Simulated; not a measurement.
# CdS (Fm-3m): converging a phonon calculation, part 2 of 3

Aim: how dense must the meshes and how high the cutoff be for the phonons of CdS (Fm-3m)?

DFT LDA, scalar-relativistic, plane waves, PAW; PAW set soft_1.

So far, highest frequency on the path or at a solved wavevector (cm⁻¹): step 3 (response at finite wavevector) 286. The relaxed cell has a = 5.340 Å (conventional setting).

## (7) Another k mesh, k-mesh 6×6×6, q mesh 2×2×2

The k mesh is changed to 6×6×6 on a small fixed q mesh, to find the coarsest that serves.

input.yaml

```yaml
crystal:
  lattice:
    - [0.0, 2.6698506486, 2.6698506486]
    - [2.6698506486, 0.0, 2.6698506486]
    - [2.6698506486, 2.6698506486, 0.0]
  atoms:
    - { symbol: Cd, position: [0.0, 0.0, 0.0] }
    - { symbol: S, position: [0.5, 0.5, 0.5] }
kpoints:
  mp_grid: { grid: [6, 6, 6] }
hamiltonian:
  xc: lda
  pseudopotentials: { kind: paw, paw: { folder: soft_1 }, xc_functional: pbe }
scf:
  occupations: { method: methfessel_paxton, width: 0.2 }
output:
  eigenvalues: true
phonons:
  method: dfpt
  qmesh: [2, 2, 2]
  temperatures: { t_max: 1000, t_step: 50 }
  qpath:
    path:
      - [[0.0, 0.0, 0.0], [0.5, 0.0, 0.5], [0.625, 0.25, 0.625]]
      - [[0.375, 0.375, 0.75], [0.0, 0.0, 0.0], [0.5, 0.5, 0.5], [0.5, 0.25, 0.75], [0.5, 0.0, 0.5]]
    npoints: 10
```

Command:

```sh
> dft run input.yaml --threads 4 --pin off --max-ram 10240MiB --backend cpu --events-out ev --progress --plain --runs-dir out
```

Numbers of over 12 decimals in the logs are rounded to 6 here.

Output:

```text
[...]
Crystal: 2 atoms, lattice volume = 38.062 Å³
Basis set: ecut = 420 eV, 725 PW (Γ), exchange–correlation on 54×54×54 points (8 copies of the dense FFT grid, shifted against one another)
Bands: 17, of which v1, the nominal top of the filled ones, is band 13 counted from 1 (12 counted from 0)
Symmetry: 48 space group operations
k-points: 16 of 216
[...]
SCF iter   1: F=—  HF=-8988.598867 eV  |F-HF|=—  |Δ(HF+E_count)|=         —  Δρ=2.46e-2  dr2=1.75e-1  ethr=3.10e-3  ⟨swp⟩=6.4  Hψ=1391  notcnv=0
[...]
SCF iter   8: F=-8988.549227 eV  HF=-8988.549227 eV  |F-HF|=7.28e-12  |Δ(HF+E_count)|=  1.96e-10  S|Δr|=    0.00e0  Δρ=1.94e-7  dr2=5.47e-12  ethr=1.00e-12  ⟨swp⟩=5.2  Hψ=1390  notcnv=0
SCF 1 converged in 8 iterations: F = -8988.549227 eV  dr2 = 5.47e-12
[...]
SCF iter   4: F=-8988.549227 eV  HF=-8988.549227 eV  |F-HF|=3.64e-12  |Δ(HF+E_count)|=  5.46e-12  S|Δr|=    0.00e0  Δρ=2.31e-8  dr2=1.10e-13  ethr=1.00e-12  ⟨swp⟩=3.1  Hψ=654  notcnv=0
SCF 2 converged in 4 iterations: F = -8988.549227 eV  dr2 = 1.10e-13
[...]
SCF converged after 8 iterations
[...]
Free energy (F): -8988.549227 eV
[...]
Internal energy: -8988.550229 eV  (E = F + TS)
E sigma→0 (E₀):  -8988.549478 eV
Entropy (-TS):   0.001002 eV (0.501 meV/atom)
Fermi energy:    10.736819 eV
[...]
--- Band table (eV; the first three rows and the last of 16) ---
  k-point 0: bands = [... 9 lower, 2.8743, 9.7416, 9.7416, 9.7416, 11.6980, 19.8074, 19.8074, 19.8074]
  k-point 1: bands = [... 9 lower, 2.9372, 7.9959, 9.9575, 9.9575, 13.3626, 18.0545, 19.0579, 19.0579]
  k-point 2: bands = [... 9 lower, 3.0677, 6.1194, 10.4280, 10.4280, 14.1895, 17.1240, 17.1240, 17.5256]
  k-point 15: bands = [... 9 lower, 3.8784, 6.4687, 7.5540, 7.6053, 13.0327, 17.3152, 18.7034, 19.3408]
[...]
ASR residual: 1.785e-4 → 0.000e0 eV/Å²; symmetrization residual: 2.577e-6 eV/Å²
  ASR residual per site (eV/Å²): 3.93e-5 1.79e-4
  Γ frequencies (cm⁻¹): 0.00 0.00 0.00 155.68 155.68 155.68
--- Phonons (arbitrary-q DFPT): 3 irreducible q on the 2×2×2 mesh ---
[...]
interpolated dispersion: 62 rows × 6 modes
[...]
```

Elapsed: 6.6 s, on 4 threads of Arm Neoverse V2, shared host; peak memory 0.45 GiB; 23 s of CPU time.

The run finished; it serves as a test, and its numbers are not taken as the result.

## (8) Another k mesh, k-mesh 8×8×8, q mesh 2×2×2

The k mesh is changed to 8×8×8 on a small fixed q mesh, to find the coarsest that serves.

input.yaml, as its differences from that of step 7:

```diff
@@ -9,3 +9,3 @@
 kpoints:
-  mp_grid: { grid: [6, 6, 6] }
+  mp_grid: { grid: [8, 8, 8] }
 hamiltonian:
```

Output:

```text
[...]
Crystal: 2 atoms, lattice volume = 38.062 Å³
Basis set: ecut = 420 eV, 725 PW (Γ), exchange–correlation on 54×54×54 points (8 copies of the dense FFT grid, shifted against one another)
Bands: 17, of which v1, the nominal top of the filled ones, is band 13 counted from 1 (12 counted from 0)
Symmetry: 48 space group operations
k-points: 29 of 512
[...]
SCF iter   1: F=—  HF=-8988.606144 eV  |F-HF|=—  |Δ(HF+E_count)|=         —  Δρ=2.45e-2  dr2=1.71e-1  ethr=3.10e-3  ⟨swp⟩=6.3  Hψ=2516  notcnv=0
[...]
SCF iter   8: F=-8988.556645 eV  HF=-8988.556645 eV  |F-HF|=0.00e0  |Δ(HF+E_count)|=  7.09e-11  S|Δr|=    0.00e0  Δρ=1.01e-7  dr2=9.57e-13  ethr=1.00e-12  ⟨swp⟩=5.1  Hψ=2572  notcnv=0
SCF 1 converged in 8 iterations: F = -8988.556645 eV  dr2 = 9.57e-13
[...]
SCF iter   3: F=-8988.556645 eV  HF=-8988.556645 eV  |F-HF|=1.09e-11  |Δ(HF+E_count)|=  1.46e-11  S|Δr|=    0.00e0  Δρ=1.96e-7  dr2=7.95e-12  ethr=1.00e-12  ⟨swp⟩=2.3  Hψ=1431  notcnv=0
SCF 2 converged in 3 iterations: F = -8988.556645 eV  dr2 = 7.95e-12
[...]
SCF converged after 8 iterations
[...]
Free energy (F): -8988.556645 eV
[...]
Internal energy: -8988.557421 eV  (E = F + TS)
E sigma→0 (E₀):  -8988.556839 eV
Entropy (-TS):   0.000776 eV (0.388 meV/atom)
Fermi energy:    10.773945 eV
[...]
--- Band table (eV; the first three rows and the last of 29) ---
  k-point 0: bands = [... 9 lower, 2.8718, 9.7443, 9.7443, 9.7443, 11.6983, 19.8080, 19.8080, 19.8080]
  k-point 1: bands = [... 9 lower, 2.9082, 8.5512, 9.8697, 9.8697, 12.8624, 18.5318, 19.4971, 19.4971]
  k-point 2: bands = [... 9 lower, 2.9993, 6.9578, 10.1868, 10.1868, 14.0770, 17.4746, 18.0179, 18.0179]
  k-point 28: bands = [... 9 lower, 3.8327, 7.0402, 7.0402, 7.4376, 14.1854, 17.3349, 18.2401, 18.2401]
[...]
ASR residual: 9.454e-5 → 0.000e0 eV/Å²; symmetrization residual: 4.648e-7 eV/Å²
  ASR residual per site (eV/Å²): 3.54e-5 9.45e-5
  Γ frequencies (cm⁻¹): 0.00 0.00 0.00 153.24 153.24 153.24
--- Phonons (arbitrary-q DFPT): 3 irreducible q on the 2×2×2 mesh ---
[...]
interpolated dispersion: 62 rows × 6 modes
[...]
```

Elapsed: 12 s, on 4 threads; peak memory 0.52 GiB; 43 s of CPU time.

The run finished; it serves as a test, and its numbers are not taken as the result.

## (9) Another k mesh, k-mesh 12×12×12, q mesh 2×2×2

The k mesh is changed to 12×12×12 on a small fixed q mesh, to find the coarsest that serves.

input.yaml, as its differences from that of step 8:

```diff
@@ -9,3 +9,3 @@
 kpoints:
-  mp_grid: { grid: [8, 8, 8] }
+  mp_grid: { grid: [12, 12, 12] }
 hamiltonian:
```

Output:

```text
[...]
Crystal: 2 atoms, lattice volume = 38.062 Å³
Basis set: ecut = 420 eV, 725 PW (Γ), exchange–correlation on 54×54×54 points (8 copies of the dense FFT grid, shifted against one another)
Bands: 17, of which v1, the nominal top of the filled ones, is band 13 counted from 1 (12 counted from 0)
Symmetry: 48 space group operations
k-points: 72 of 1728
[...]
k-point 71: bands = [... 9 lower, 3.8301, 7.0431, 7.0431, 7.4387, 14.1875, 17.3349, 18.2423, 18.2423]
[...]
ASR residual: 2.211e-5 → 0.000e0 eV/Å²; symmetrization residual: 3.611e-7 eV/Å²
  ASR residual per site (eV/Å²): 2.21e-5 1.30e-5
  Γ frequencies (cm⁻¹): 0.00 0.00 0.00 151.88 151.88 151.88
--- Phonons (arbitrary-q DFPT): 3 irreducible q on the 2×2×2 mesh ---
[...]
interpolated dispersion: 62 rows × 6 modes
[...]
[key lines of the parts left out:]
SCF converged after 9 iterations
Free energy (F): -8988.557428 eV
Fermi energy:    10.805843 eV
```

Elapsed: 30 s, on 4 threads; peak memory 0.91 GiB.

The highest optical mode at the zone centre (no LO-TO term) is 151.9 cm⁻¹, +0.1 cm⁻¹ against the base run.

## (10) Another k mesh, q mesh 2×2×2

The k mesh is changed to 16×16×16 on a small fixed q mesh, to find the coarsest that serves.

input.yaml, as its differences from that of step 9:

```diff
@@ -9,3 +9,3 @@
 kpoints:
-  mp_grid: { grid: [12, 12, 12] }
+  mp_grid: { grid: [16, 16, 16] }
 hamiltonian:
```

Output:

```text
[...]
Crystal: 2 atoms, lattice volume = 38.062 Å³
Basis set: ecut = 420 eV, 725 PW (Γ), exchange–correlation on 54×54×54 points (8 copies of the dense FFT grid, shifted against one another)
Bands: 17, of which v1, the nominal top of the filled ones, is band 13 counted from 1 (12 counted from 0)
Symmetry: 48 space group operations
k-points: 145 of 4096
[...]
k-point 144: bands = [... 9 lower, 3.8298, 7.0433, 7.0433, 7.4388, 14.1876, 17.3348, 18.2425, 18.2425]
[...]
ASR residual: 1.005e-4 → 0.000e0 eV/Å²; symmetrization residual: 6.928e-7 eV/Å²
  ASR residual per site (eV/Å²): 3.25e-5 1.01e-4
  Γ frequencies (cm⁻¹): 0.00 0.00 0.00 151.82 151.82 151.82
--- Phonons (arbitrary-q DFPT): 3 irreducible q on the 2×2×2 mesh ---
[...]
interpolated dispersion: 62 rows × 6 modes
[...]
[key lines of the parts left out:]
SCF converged after 9 iterations
Free energy (F): -8988.557133 eV
Fermi energy:    10.783940 eV
```

Run time: 67 s. Hardware: 4 threads; peak memory 1.7 GiB; 4.3 min of CPU time.

The highest optical mode at the zone centre (no LO-TO term) is 151.8 cm⁻¹, +0.0 cm⁻¹ against the base run.

## (11) Another k mesh, k-mesh 24×24×24, q mesh 2×2×2

The k mesh is changed to 24×24×24 on a small fixed q mesh, to find the coarsest that serves.

input.yaml, as its differences from that of step 10:

```diff
@@ -9,3 +9,3 @@
 kpoints:
-  mp_grid: { grid: [16, 16, 16] }
+  mp_grid: { grid: [24, 24, 24] }
 hamiltonian:
```

Output:

```text
[...]
Crystal: 2 atoms, lattice volume = 38.062 Å³
Basis set: ecut = 420 eV, 725 PW (Γ), exchange–correlation on 54×54×54 points (8 copies of the dense FFT grid, shifted against one another)
Bands: 17, of which v1, the nominal top of the filled ones, is band 13 counted from 1 (12 counted from 0)
Symmetry: 48 space group operations
k-points: 413 of 13824
[...]
k-point 412: bands = [... 9 lower, 3.8298, 7.0432, 7.0432, 7.4387, 14.1875, 17.3348, 18.2424, 18.2424]
[...]
ASR residual: 9.383e-5 → 0.000e0 eV/Å²; symmetrization residual: 2.234e-6 eV/Å²
  ASR residual per site (eV/Å²): 3.14e-5 9.38e-5
  Γ frequencies (cm⁻¹): 0.00 0.00 0.00 151.83 151.83 151.83
--- Phonons (arbitrary-q DFPT): 3 irreducible q on the 2×2×2 mesh ---
[...]
interpolated dispersion: 62 rows × 6 modes
[...]
[key lines of the parts left out:]
SCF converged after 9 iterations
Free energy (F): -8988.556922 eV
Fermi energy:    10.772043 eV
```

It took 3.4 min on 4 threads; peak memory 4.7 GiB.

Frequencies (cm⁻¹) solved at each irreducible wavevector; negative means imaginary. Frequencies by wavevector, by row:

```csv
q in reciprocal lattice units,star,mode 1,mode 2,mode 3,mode 4,mode 5,mode 6
0 0 0,1,0,0,0,151.8,151.8,151.8
0 0 -0.5,4,-73.3,-73.3,94.3,94.3,157.7,277.7
0 -0.5 -0.5,3,56.1,56.1,85.8,208.5,208.5,263.3
```

The highest optical mode at the zone centre (no LO-TO term) is 151.8 cm⁻¹, +0.0 cm⁻¹ against the base run.

## (12) The series together

Times are for 4 threads of Arm Neoverse V2, shared host. The series side by side:

```csv
no.,k-mesh,lowest mode on the q mesh (acoustic modes at Γ apart) (cm⁻¹),highest frequency on the path or at a solved wavevector (cm⁻¹),time,memory (GiB)
1,12×12×12,-58.66,277.9,30 s,0.91
2,16×16×16,-71.71,277.8,67 s,1.7
3,24×24×24,-73.29,277.7,3.4 min,4.7
```

The runs together. The phonon density of states by wavenumber; read off at these points; values in 1/cm⁻¹/cell:

```csv
wavenumber (cm⁻¹),12×12×12,16×16×16,24×24×24
-58,1.7e-4,0.00251,0.00266
-48,0.00173,0.00289,0.00311
-32,0.00172,0.00324,0.00325
-22,0.00166,0.00317,0.00344
-12,0.00174,0.0036,0.00371
2,0.00235,0.00442,0.00453
12,0.00523,0.00713,0.007
22,0.0102,0.00799,0.00798
32,0.0122,0.0114,0.0115
48,0.0185,0.0179,0.0178
58,0.0519,0.0483,0.0478
68,0.0337,0.0306,0.0303
82,0.0505,0.0492,0.0492
92,0.0430,0.0463,0.0469
98,0.0492,0.0481,0.0479
102,0.0357,0.0330,0.0325
118,0.0185,0.0182,0.0181
128,0.0228,0.0241,0.0244
132,0.0310,0.0308,0.0307
138,0.0195,0.0192,0.0191
152,0.0302,0.0319,0.0321
162,0.0210,0.0208,0.0208
172,0.0194,0.0189,0.0189
188,0.0170,0.0165,0.0164
198,0.0159,0.0155,0.0155
208,0.0166,0.0166,0.0165
218,0.0137,0.0133,0.0132
232,0.01,0.0110,0.0111
242,0.0296,0.0296,0.0296
248,0.0308,0.0307,0.0306
252,0.0258,0.0241,0.0239
268,0.00852,0.00835,0.00832
278,0.00127,0.0012,0.00116
```

The runs together, line Cd. Partial phonon density of states, Cd against wavenumber; read off at these points; values in 1/cm⁻¹/cell:

```csv
wavenumber (cm⁻¹),12×12×12,16×16×16,24×24×24
-60.0,0,6.2e-5,8.0e-5
-50.0,3.8e-5,2.2e-4,2.0e-4
-40.0,1.7e-4,3.2e-4,3.8e-4
-30.0,1.9e-4,6.7e-4,7.2e-4
-20.0,4.2e-4,9.5e-4,0.00125
-10.0,1.6e-4,0.00105,5.9e-4
0.0,6.1e-5,4.0e-4,5.0e-4
10.0,0.00176,0.00181,0.00228
20.0,0.00497,0.00353,0.00308
30.0,0.00520,0.00584,0.00613
40.0,0.00788,0.00664,0.00681
50.0,0.0124,0.0132,0.0134
57.8,0.0350,0.0317,0.0319
60.0,0.0342,0.0299,0.0297
70.0,0.0244,0.0237,0.0234
80.0,0.0389,0.0375,0.0375
85.2,0.0473,0.0476,0.0475
90.0,0.0402,0.0417,0.0418
100.0,0.0340,0.0340,0.0335
110.0,0.0143,0.0143,0.0144
120.0,0.0121,0.0115,0.0110
130.0,0.0203,0.0199,0.0201
140.0,0.0110,0.0112,0.0111
150.0,0.0110,0.0123,0.0126
153.8,0.0158,0.0169,0.0169
160.0,0.0101,0.00957,0.00956
170.0,0.00336,0.00431,0.00442
180.0,0.00321,0.00271,0.00262
190.0,0.00276,0.00281,0.00283
200.0,0.00190,0.00181,0.00180
210.0,0.00171,0.00163,0.00162
220.0,8.6e-4,8.0e-4,7.9e-4
230.0,3.2e-4,3.4e-4,3.5e-4
240.0,7.9e-4,8.3e-4,8.3e-4
250.0,1.0e-3,9.5e-4,9.5e-4
260.0,3.2e-4,3.0e-4,3.0e-4
270.0,4.4e-5,4.5e-5,4.4e-5
280.0,0,0,0
```

## (13) Another cutoff, cutoff 170 eV, q mesh 2×2×2

The cutoff is set to 170 eV on a small fixed q mesh.

input.yaml, as its differences from that of step 11:

```diff
@@ -9,3 +9,3 @@
 kpoints:
-  mp_grid: { grid: [24, 24, 24] }
+  mp_grid: { grid: [16, 16, 16] }
 hamiltonian:
@@ -26 +26,3 @@
     npoints: 10
+basis:
+  ecutwfc: 170
```

Output:

```text
Warning: basis.ecutwfc = 170 eV is below the records' recommended 420 eV, and the density's cutoff is lower with it unless basis.ecutrho_ratio is high enough to keep the records' density cutoff: compare with a run at a higher cutoff
[...]
Crystal: 2 atoms, lattice volume = 38.062 Å³
Basis set: ecut = 170 eV, 181 PW (Γ), exchange–correlation on 36×36×36 points (8 copies of the dense FFT grid, shifted against one another)
Bands: 17, of which v1, the nominal top of the filled ones, is band 13 counted from 1 (12 counted from 0)
Symmetry: 48 space group operations
k-points: 145 of 4096
[...]
SCF iter   1: F=—  HF=-8966.311774 eV  |F-HF|=—  |Δ(HF+E_count)|=         —  Δρ=1.79e-1  dr2=6.45e0  ethr=3.10e-3  ⟨swp⟩=4.0  Hψ=10429  notcnv=0
[...]
SCF iter  10: F=-8962.316161 eV  HF=-8962.316161 eV  |F-HF|=1.82e-12  |Δ(HF+E_count)|=  4.91e-11  S|Δr|=    0.00e0  Δρ=8.75e-8  dr2=2.64e-12  ethr=1.00e-12  ⟨swp⟩=5.0  Hψ=9152  notcnv=0
SCF 1 converged in 10 iterations: F = -8962.316161 eV  dr2 = 2.64e-12
[...]
SCF iter   2: F=-8962.316161 eV  HF=-8962.316161 eV  |F-HF|=0.00e0  |Δ(HF+E_count)|=  1.35e-10  S|Δr|=    0.00e0  Δρ=5.14e-8  dr2=1.24e-12  ethr=1.00e-12  ⟨swp⟩=5.3  Hψ=9120  notcnv=0
SCF 2 converged in 2 iterations: F = -8962.316161 eV  dr2 = 1.24e-12
[...]
SCF converged after 10 iterations
[...]
Free energy (F): -8962.316161 eV
[...]
Internal energy: -8962.318773 eV  (E = F + TS)
E sigma→0 (E₀):  -8962.316814 eV
Entropy (-TS):   0.002612 eV (1.306 meV/atom)
Fermi energy:    10.682380 eV
[...]
--- Band table (eV; the first three rows and the last of 145) ---
  k-point 0: bands = [... 9 lower, 1.3796, 9.8610, 9.8610, 9.8610, 12.0251, 20.1643, 20.1643, 20.1643]
  k-point 1: bands = [... 9 lower, 1.5667, 9.4837, 9.8886, 9.8886, 12.4090, 19.7228, 20.2126, 20.2126]
  k-point 2: bands = [... 9 lower, 1.5958, 8.7078, 9.9543, 9.9543, 13.1519, 18.9459, 20.0253, 20.0253]
  k-point 144: bands = [... 9 lower, 1.7569, 7.0831, 7.0831, 7.2656, 14.0987, 17.7776, 18.4611, 18.4611]
[...]
ASR residual: 6.281e-5 → 0.000e0 eV/Å²; symmetrization residual: 4.690e-7 eV/Å²
  ASR residual per site (eV/Å²): 5.31e-5 6.28e-5
  Γ frequencies (cm⁻¹): 0.00 0.00 0.00 167.88 167.88 167.88
--- Phonons (arbitrary-q DFPT): 3 irreducible q on the 2×2×2 mesh ---
[...]
interpolated dispersion: 62 rows × 6 modes
[...]
```

Elapsed: 25 s, on 4 threads; peak memory 0.93 GiB.

The run finished; it serves as a test, and its numbers are not taken as the result.

[end of part 2 of 3]

[Logs are printed without paths, hosts, clocks, repeated set-up lines and the standing remarks that a program may print on its own settings, such as how far it seeks lower states.]

[Hosts, paths, dates, database ids (printed as entryN), source tags and the programs' standing remarks are cut or masked in the printed files.]
